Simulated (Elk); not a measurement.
# RbCrBr3: moments or none

Aim: find out whether RbCrBr3 carries moments when they start parallel, and what they gain.

Program: Elk 11.2.3 (patched build). Level of theory: PBE with U = 4.40 eV, J = 0.90 eV on Cr d; all-electron APW+lo, Dirac cores, scalar-relativistic bands. Results are calculated unless marked as measured.

## Step 1: The structure

The structure is tetragonal, space group P4/mmm (No. 123). The conventional cell has a = 4.565 Å, b = 4.565 Å, c = 5.130 Å, α = 90.00°, β = 90.00°, γ = 90.00°. Nearest to Rb lie 12 Br at 3.23 to 3.43 Å. Nearest to Cr lie 6 Br at 2.28 to 2.57 Å. Nearest to Br lie 2 Cr at 2.57 Å and 4 Rb at 3.23 Å. Nearest to Br lie 2 Cr at 2.28 Å and 4 Rb at 3.43 Å. invented: KCrF3 (P4/mmm) with Br for F, Rb for K. Farther neighbours and most contacts between anions are not listed.

Coordinates:

```cif
data_structure
_symmetry_space_group_name_H-M 'P 1'
_symmetry_Int_Tables_number 1
_cell_length_a 4.5650
_cell_length_b 4.5650
_cell_length_c 5.1305
_cell_angle_alpha 90.000
_cell_angle_beta 90.000
_cell_angle_gamma 90.000
_cell_volume 106.92
loop_
_atom_site_label
_atom_site_type_symbol
_atom_site_fract_x
_atom_site_fract_y
_atom_site_fract_z
_atom_site_occupancy
Rb1 Rb 0.50000 0.50000 0.50000 1
Cr2 Cr 0.00000 0.00000 0.00000 1
Br3 Br 0.00000 0.00000 0.50000 1
Br4 Br 0.00000 0.50000 0.00000 1
Br5 Br 0.50000 0.00000 0.00000 1
```

The cell is a made-up one and need not be a known phase.

## Step 2: Order 1, typed as ferro +

Parallel moments need no larger cell; this start tests for a ferromagnetic state only. A Hubbard U of customary size acts on the open shell; it was not fitted to this crystal.

Moments are seeded by fields in the spheres (the last three columns under atoms), set against the wanted direction and reduced each loop.

File elk.in:

```
tasks
  0

xctype
  20

rgkmax
  7.0

nempty
  12

swidth
  0.005

reducebf
  0.6

epsengy
  1e-05

maxscl
  100

lmaxi
  2

mixtype
  3

mixsdb
  8

spinpol
  .true.

sppath
  './'

avec
  8.62668290687 0.00000000000 0.00000000000
  0.00000000000 8.62668290687 0.00000000000
  0.00000000000 0.00000000000 9.69516807280

atoms
  3
  'Rb.in'
  1
  0.5000000000 0.5000000000 0.5000000000   0.000000 0.000000 0.000000
  'Cr.in'
  1
  0.0000000000 0.0000000000 0.0000000000   0.000000 0.000000 -0.225000
  'Br.in'
  3
  0.0000000000 0.0000000000 0.5000000000   0.000000 0.000000 0.000000
  0.0000000000 0.5000000000 0.0000000000   0.000000 0.000000 0.000000
  0.5000000000 0.0000000000 0.0000000000   0.000000 0.000000 0.000000

ngridk
  4 4 4

dft+u
  1 1
  2 2 0.161697 0.033074
```

Command:

```sh
$ OMP_NUM_THREADS=4 elk
```

Numbers of over 12 decimals in the logs are rounded to 6 here.

Log:

```text
Warning(gndstate): core states of species 3 leak from the muffin-tin :   0.1550193019E-03
Warning(gndstate): forces or DFT+U at lmaxo under 8 : 6
  [figures from our tests cut]: type lmaxo 8 and lmaxapw 10

--- INFO.OUT ---
┌─────────────────────────┐
│ Elk code version 11.2.3 │
└─────────────────────────┘

All units are atomic (Hartree, Bohr, etc.)

┌─────────────────────────────────────────────────┐
│ Ground-state run starting from atomic densities │
└─────────────────────────────────────────────────┘

Lattice vectors :
   8.626682907       0.000000000       0.000000000
   0.000000000       8.626682907       0.000000000
   0.000000000       0.000000000       9.695168073

Reciprocal lattice vectors :
  0.7283431390       0.000000000       0.000000000
   0.000000000      0.7283431390       0.000000000
   0.000000000       0.000000000      0.6480738921

Unit cell volume      :    721.5110920
Brillouin zone volume :   0.3437926543

Muffin-tin inner radius fraction :   0.1000000000E-01

Nuclei treated as point charges

Species : 1 (Rb)
 parameters loaded from : Rb.in
 name : rubidium
 nuclear charge    :   -37.00000000
 electronic charge :    37.00000000
 atomic mass :    155798.2686
 muffin-tin radius :    2.600000000
 number of radial points in muffin-tin :   1193
 inner part over the whole radius :   0.9947532429E-02
 number on inner part of muffin-tin    :    847
 approximate nuclear radius :   0.7999050501E-04
 number of mesh points to nuclear radius :    413
 atomic positions (lattice), magnetic fields (Cartesian) :
  1 :   0.00000000  0.00000000  0.00000000    0.00000000  0.00000000  0.00000000

Species : 2 (Cr)
 parameters loaded from : Cr.in
 name : chromium
 nuclear charge    :   -24.00000000
 electronic charge :    24.00000000
 atomic mass :    94783.09202
 muffin-tin radius :    2.131670727
 number of radial points in muffin-tin :    993
 inner part over the whole radius :   0.9896835194E-02
 number on inner part of muffin-tin    :    697
 approximate nuclear radius :   0.6987106690E-04
 number of mesh points to nuclear radius :    331
 atomic positions (lattice), magnetic fields (Cartesian) :
  1 :   0.50000000  0.50000000  0.50000000    0.00000000  0.00000000 -0.22500000

Species : 3 (Br)
 parameters loaded from : Br.in
 name : bromine
 nuclear charge    :   -35.00000000
 electronic charge :    35.00000000
 atomic mass :    145656.0816
 muffin-tin radius :    2.131670727
 number of radial points in muffin-tin :    993
 inner part over the whole radius :   0.9964795902E-02
 number on inner part of muffin-tin    :    701
 approximate nuclear radius :   0.7858070945E-04
 number of mesh points to nuclear radius :    346
 atomic positions (lattice), magnetic fields (Cartesian) :
  1 :   0.50000000  0.50000000  0.00000000    0.00000000  0.00000000  0.00000000
  2 :   0.50000000  0.00000000  0.50000000    0.00000000  0.00000000  0.00000000
  3 :   0.00000000  0.50000000  0.50000000    0.00000000  0.00000000  0.00000000

Total number of atoms per unit cell :    5
Total muffin-tin volume :    235.9186057
 ratio of muffin-tin to unit cell volume :   0.3269784877

Spin treatment :
 spin-polarised
 global magnetic field (Cartesian) :    0.000000000       0.000000000       0.000000000
 collinear magnetisation in z-direction

Number of Bravais lattice symmetries :   16
Number of crystal symmetries         :   16
Crystal has inversion symmetry
Real symmetric eigensolver will be used

k-point grid :      4     4     4
k-point offset :    0.000000000       0.000000000       0.000000000
k-point set is reduced with full crystal symmetry group
Total number of k-points :       18

Muffin-tin radius times maximum |G+k| :    7.000000000
 using average radius
Maximum |G+k| for APW functions       :    3.145591574
Maximum (1/2)|G+k|²                   :    4.947373176
Maximum |G| for potential and density :    12.00000000
Constant for pseudocharge density :    8
 order of it for each species :   15  15  15
 order of it for pair densities of each species (exact exchange by exxq0 0: 15) :   13   9   9
Radial integration step length :    1

G-vector grid sizes :     35    35    40
Number of G-vectors :    21049

Maximum angular momentum used for
 APW functions            :    8
 outer part of muffin-tin :    6
 inner part of muffin-tin :    2

Total nuclear charge    :   -166.0000000
Total core charge       :    92.00000000
Total valence charge    :    74.00000000
Total excess charge     :    0.000000000
Total electronic charge :    166.0000000

Effective Wigner radius, rₛ :    1.012392156

Number of empty states         :     60
Total number of valence states :    196
Total number of core states    :     92

Third-order local-orbitals added for an l without core states : T
Total number of local-orbitals :     91

Exchange-correlation functional :     20     0     0
 Perdew-Burke-Ernzerhof, Phys. Rev. Lett. 77, 3865 (1996)
 gradient requirement :    1
 generalised gradient approximation (GGA)

DFT+U calculation
 fully localised limit (FLL)
 see Phys. Rev. B 52, R5467 (1995)
 species : 2 (Cr), l = 2, U =   0.16169700, J =   0.03307400

Smearing type :    3
 Fermi-Dirac
Smearing width :   0.5000000000E-02
Effective electronic temperature (K) :    1578.875124

Mixing type :    3
 Broyden mixing, J. Phys. A: Math. Gen. 17, L317 (1984)

Kohn-Sham potential initialised from atomic data

┌──────────────────────────────┐
│ Self-consistent loop started │
└──────────────────────────────┘

┌─────────────────┐
│ Loop number : 1 │
└─────────────────┘

Energies :
 Fermi                       :     0.187995
 sum of occupied eigenvalues :     -6909.5203191891
 electron kinetic            :      12145.570947646
 core electron kinetic       :      11299.798897953
 Coulomb                     :     -23572.731418261
 Coulomb potential           :     -18485.061185837
 nuclear-nuclear             :     -1483.1073146136
 electron-nuclear            :     -25722.370493157
 Hartree                     :      3632.7463895105
 Madelung                    :     -14330.200825342
 xc potential                :     -569.91972077697
 xc effective B-field        :    -0.125116
 external B-field            :      0.000000
 exchange                    :     -418.57082364656
 correlation                 :     -8.122266
 DFT+U                       :     0.127083
 electron entropic           :    -0.54299934515909E-02
 total energy                :     -11853.731907494
 (external B-field energy excluded from total)

Density of states at Fermi energy :    65.16262879
 (states/Hartree/unit cell)

Estimated indirect band gap :   0.2770695287E-02
 from k-point 18 to k-point 9
Estimated direct band gap   :   0.5397349643E-02
 at k-point 3
[...]
total moment                :    3.071994290

┌─────────────────┐
│ Loop number : 2 │
└─────────────────┘

Energies :
 Fermi                       :     0.203337
 sum of occupied eigenvalues :     -6909.4165444422
 electron kinetic            :      12141.369319290
 core electron kinetic       :      11296.682297671
 Coulomb                     :     -23573.360527835
 Coulomb potential           :     -18484.563561125
 nuclear-nuclear             :     -1483.1073146136
 electron-nuclear            :     -25724.134380680
 Hartree                     :      3633.8811674585
 Madelung                    :     -14331.078747272
 xc potential                :     -565.99828210835
 xc effective B-field        :    -0.176304
 external B-field            :      0.000000
 exchange                    :     -418.66591545831
 correlation                 :     -8.117777
 DFT+U                       :     0.146918
 electron entropic           :    -0.22607918865420E-02
 total energy                :     -11858.630243968
 (external B-field energy excluded from total)

Density of states at Fermi energy :    25.21523935
 (states/Hartree/unit cell)

Estimated indirect band gap :   0.6099141607E-02
 from k-point 3 to k-point 13
Estimated direct band gap   :   0.1606807348E-01
 at k-point 7

Charges :
 core                        :    92.00000000
 valence                     :    74.00000000
 interstitial                :    10.03965035
 muffin-tins (core leakage)
  species : 1 (Rb)
   atom 1                    :    35.41247843     (  0.9329714437E-04)
  species : 2 (Cr)
   atom 1                    :    21.91668553     ( -0.2161579058E-06)
  species : 3 (Br)
   atom 1                    :    32.80550998     (  0.1533103970E-03)
   atom 2                    :    32.91283785     (  0.1545589562E-03)
   atom 3                    :    32.91283785     (  0.1545589562E-03)
 total in muffin-tins        :    155.9603496
 total calculated charge     :    165.9992419
 total charge                :    166.0000000
 error                       :   0.7580763594E-03

Moments :
 interstitial                :   0.5214364489
 muffin-tins
  species : 1 (Rb)
   atom 1                    :   0.6399157345E-02
  species : 2 (Cr)
   atom 1                    :    2.858240314
  species : 3 (Br)
   atom 1                    :   0.3036878276E-01
   atom 2                    :   0.6376647577E-01
   atom 3                    :   0.6376647577E-01
 total in muffin-tins        :    3.022541206
 total moment                :    3.543977655

RMS change in Kohn-Sham potential (target) :    2.464709837     (  0.1000000000E-05)
Absolute change in total energy (target)   :    4.898336474     (  0.1000000000E-04)

[... loops 3 to 20 left out ...]

┌──────────────────┐
│ Loop number : 21 │
└──────────────────┘

Energies :
 Fermi                       :     0.287310
 sum of occupied eigenvalues :     -6887.4407219029
 electron kinetic            :      12148.998350708
 core electron kinetic       :      11298.286798119
 Coulomb                     :     -23574.397576274
 Coulomb potential           :     -18480.622002842
 nuclear-nuclear             :     -1483.1073146136
 electron-nuclear            :     -25729.991664077
 Hartree                     :      3638.7014024161
 Madelung                    :     -14334.086574853
 xc potential                :     -555.57063680373
 xc effective B-field        :    -0.246433
 external B-field            :      0.000000
 exchange                    :     -418.99349349615
 correlation                 :     -8.113157
 DFT+U                       :     0.185647
 electron entropic           :    -0.99563127885798E-03
 total energy                :     -11852.321225262
 (external B-field energy excluded from total)

Density of states at Fermi energy :    11.32514008
 (states/Hartree/unit cell)

Estimated indirect band gap :   0.1083249751E-01
 from k-point 2 to k-point 3
Estimated direct band gap   :   0.4255332050E-01
 at k-point 8

Charges :
 core                        :    92.00000000
 valence                     :    74.00000000
 interstitial                :    9.728857609
 muffin-tins (core leakage)
  species : 1 (Rb)
   atom 1                    :    35.45533684     (  0.9339431273E-04)
  species : 2 (Cr)
   atom 1                    :    22.31642623     ( -0.2161683881E-06)
  species : 3 (Br)
   atom 1                    :    32.77815034     (  0.1537389288E-03)
   atom 2                    :    32.86061449     (  0.1550192990E-03)
   atom 3                    :    32.86061449     (  0.1550192990E-03)
 total in muffin-tins        :    156.2711424
 total calculated charge     :    165.9992990
 total charge                :    166.0000000
 error                       :   0.7010179275E-03

Moments :
 interstitial                :   0.5125643724
 muffin-tins
  species : 1 (Rb)
   atom 1                    :   0.3997163774E-02
  species : 2 (Cr)
   atom 1                    :    3.418288183
  species : 3 (Br)
   atom 1                    :   0.1289574049E-01
   atom 2                    :   0.2588311527E-01
   atom 3                    :   0.2588311527E-01
 total in muffin-tins        :    3.486947318
 total moment                :    3.999511691

RMS change in Kohn-Sham potential (target) :   0.4297560121E-06 (  0.1000000000E-05)
Absolute change in total energy (target)   :   0.7864846339E-05 (  0.1000000000E-04)

Convergence targets achieved

┌──────────────────┐
│ Loop number : 22 │
└──────────────────┘

Energies :
 Fermi                       :     0.287310
 sum of occupied eigenvalues :     -6887.4407277576
 electron kinetic            :      12148.998345110
 core electron kinetic       :      11298.286795054
 Coulomb                     :     -23574.397575875
 Coulomb potential           :     -18480.621995768
 nuclear-nuclear             :     -1483.1073146136
 electron-nuclear            :     -25729.991670561
 Hartree                     :      3638.7014092994
 Madelung                    :     -14334.086577991
 xc potential                :     -555.57064445672
 xc effective B-field        :    -0.246432
 external B-field            :      0.000000
 exchange                    :     -418.99349397668
 correlation                 :     -8.113157
 DFT+U                       :     0.185647
 electron entropic           :    -0.99558060479206E-03
 total energy                :     -11852.321230590
 (external B-field energy excluded from total)

Density of states at Fermi energy :    11.32441619
 (states/Hartree/unit cell)

Estimated indirect band gap :   0.1083236344E-01
 from k-point 2 to k-point 3
Estimated direct band gap   :   0.4255395698E-01
 at k-point 8

Charges :
 core                        :    92.00000000
 valence                     :    74.00000000
 interstitial                :    9.728857203
 muffin-tins (core leakage)
  species : 1 (Rb)
   atom 1                    :    35.45533687     (  0.9339431011E-04)
  species : 2 (Cr)
   atom 1                    :    22.31642721     ( -0.2161686599E-06)
  species : 3 (Br)
   atom 1                    :    32.77814892     (  0.1537389535E-03)
   atom 2                    :    32.86061490     (  0.1550193019E-03)
   atom 3                    :    32.86061490     (  0.1550193019E-03)
 total in muffin-tins        :    156.2711428
 total calculated charge     :    165.9992990
 total charge                :    166.0000000
 error                       :   0.7010188362E-03

Moments :
 interstitial                :   0.5125651365
 muffin-tins
  species : 1 (Rb)
   atom 1                    :   0.3997174169E-02
  species : 2 (Cr)
   atom 1                    :    3.418285001
  species : 3 (Br)
   atom 1                    :   0.1289589969E-01
   atom 2                    :   0.2588418989E-01
   atom 3                    :   0.2588418989E-01
 total in muffin-tins        :    3.486946455
 total moment                :    3.999511591

┌──────────────────────────────┐
│ Self-consistent loop stopped │
└──────────────────────────────┘

Warning : core states of species 3 leak from the muffin-tin :   0.1550193019E-03

Warning : forces or DFT+U at lmaxo under 8 : 6

Wrote STATE.OUT
```

It took 3.1 min on 4 threads of Arm Neoverse V1, shared host; peak memory 0.47 GiB.

Spin moment in the muffin-tin sphere by atom:

| atom | spin moment in the muffin-tin sphere (μB) |
| --- | --- |
| Rb1 | 0.00 |
| Cr2 | 3.42 |
| Br3 | 0.01 |
| Br4 | 0.03 |
| Br5 | 0.03 |

Read from the output:

* density of states at the Fermi level: 0.4162 states/eV/cell
* moment between the spheres: 0.5126 μB
* magnetization: 4.000 μB
* final state: ferromagnetic

After 22 cycles the largest moment stands at 3.42 μB.

(Part 1 of 2 ends here.)

[Logs and program files are shortened in this print: banners, set-up blocks, solver, clock and traceback lines can be left out without a mark of their own.]

[Logs are printed without paths, hosts, clocks, repeated set-up lines and the standing remarks that a program may print on its own settings, such as how far it seeks lower states.]

[Hosts, paths, dates, database ids (printed as entryN), source tags and the programs' standing remarks are cut or masked in the printed files.]

[Where a cell is said to come from a database of computed structures, the database is the Materials Project.]
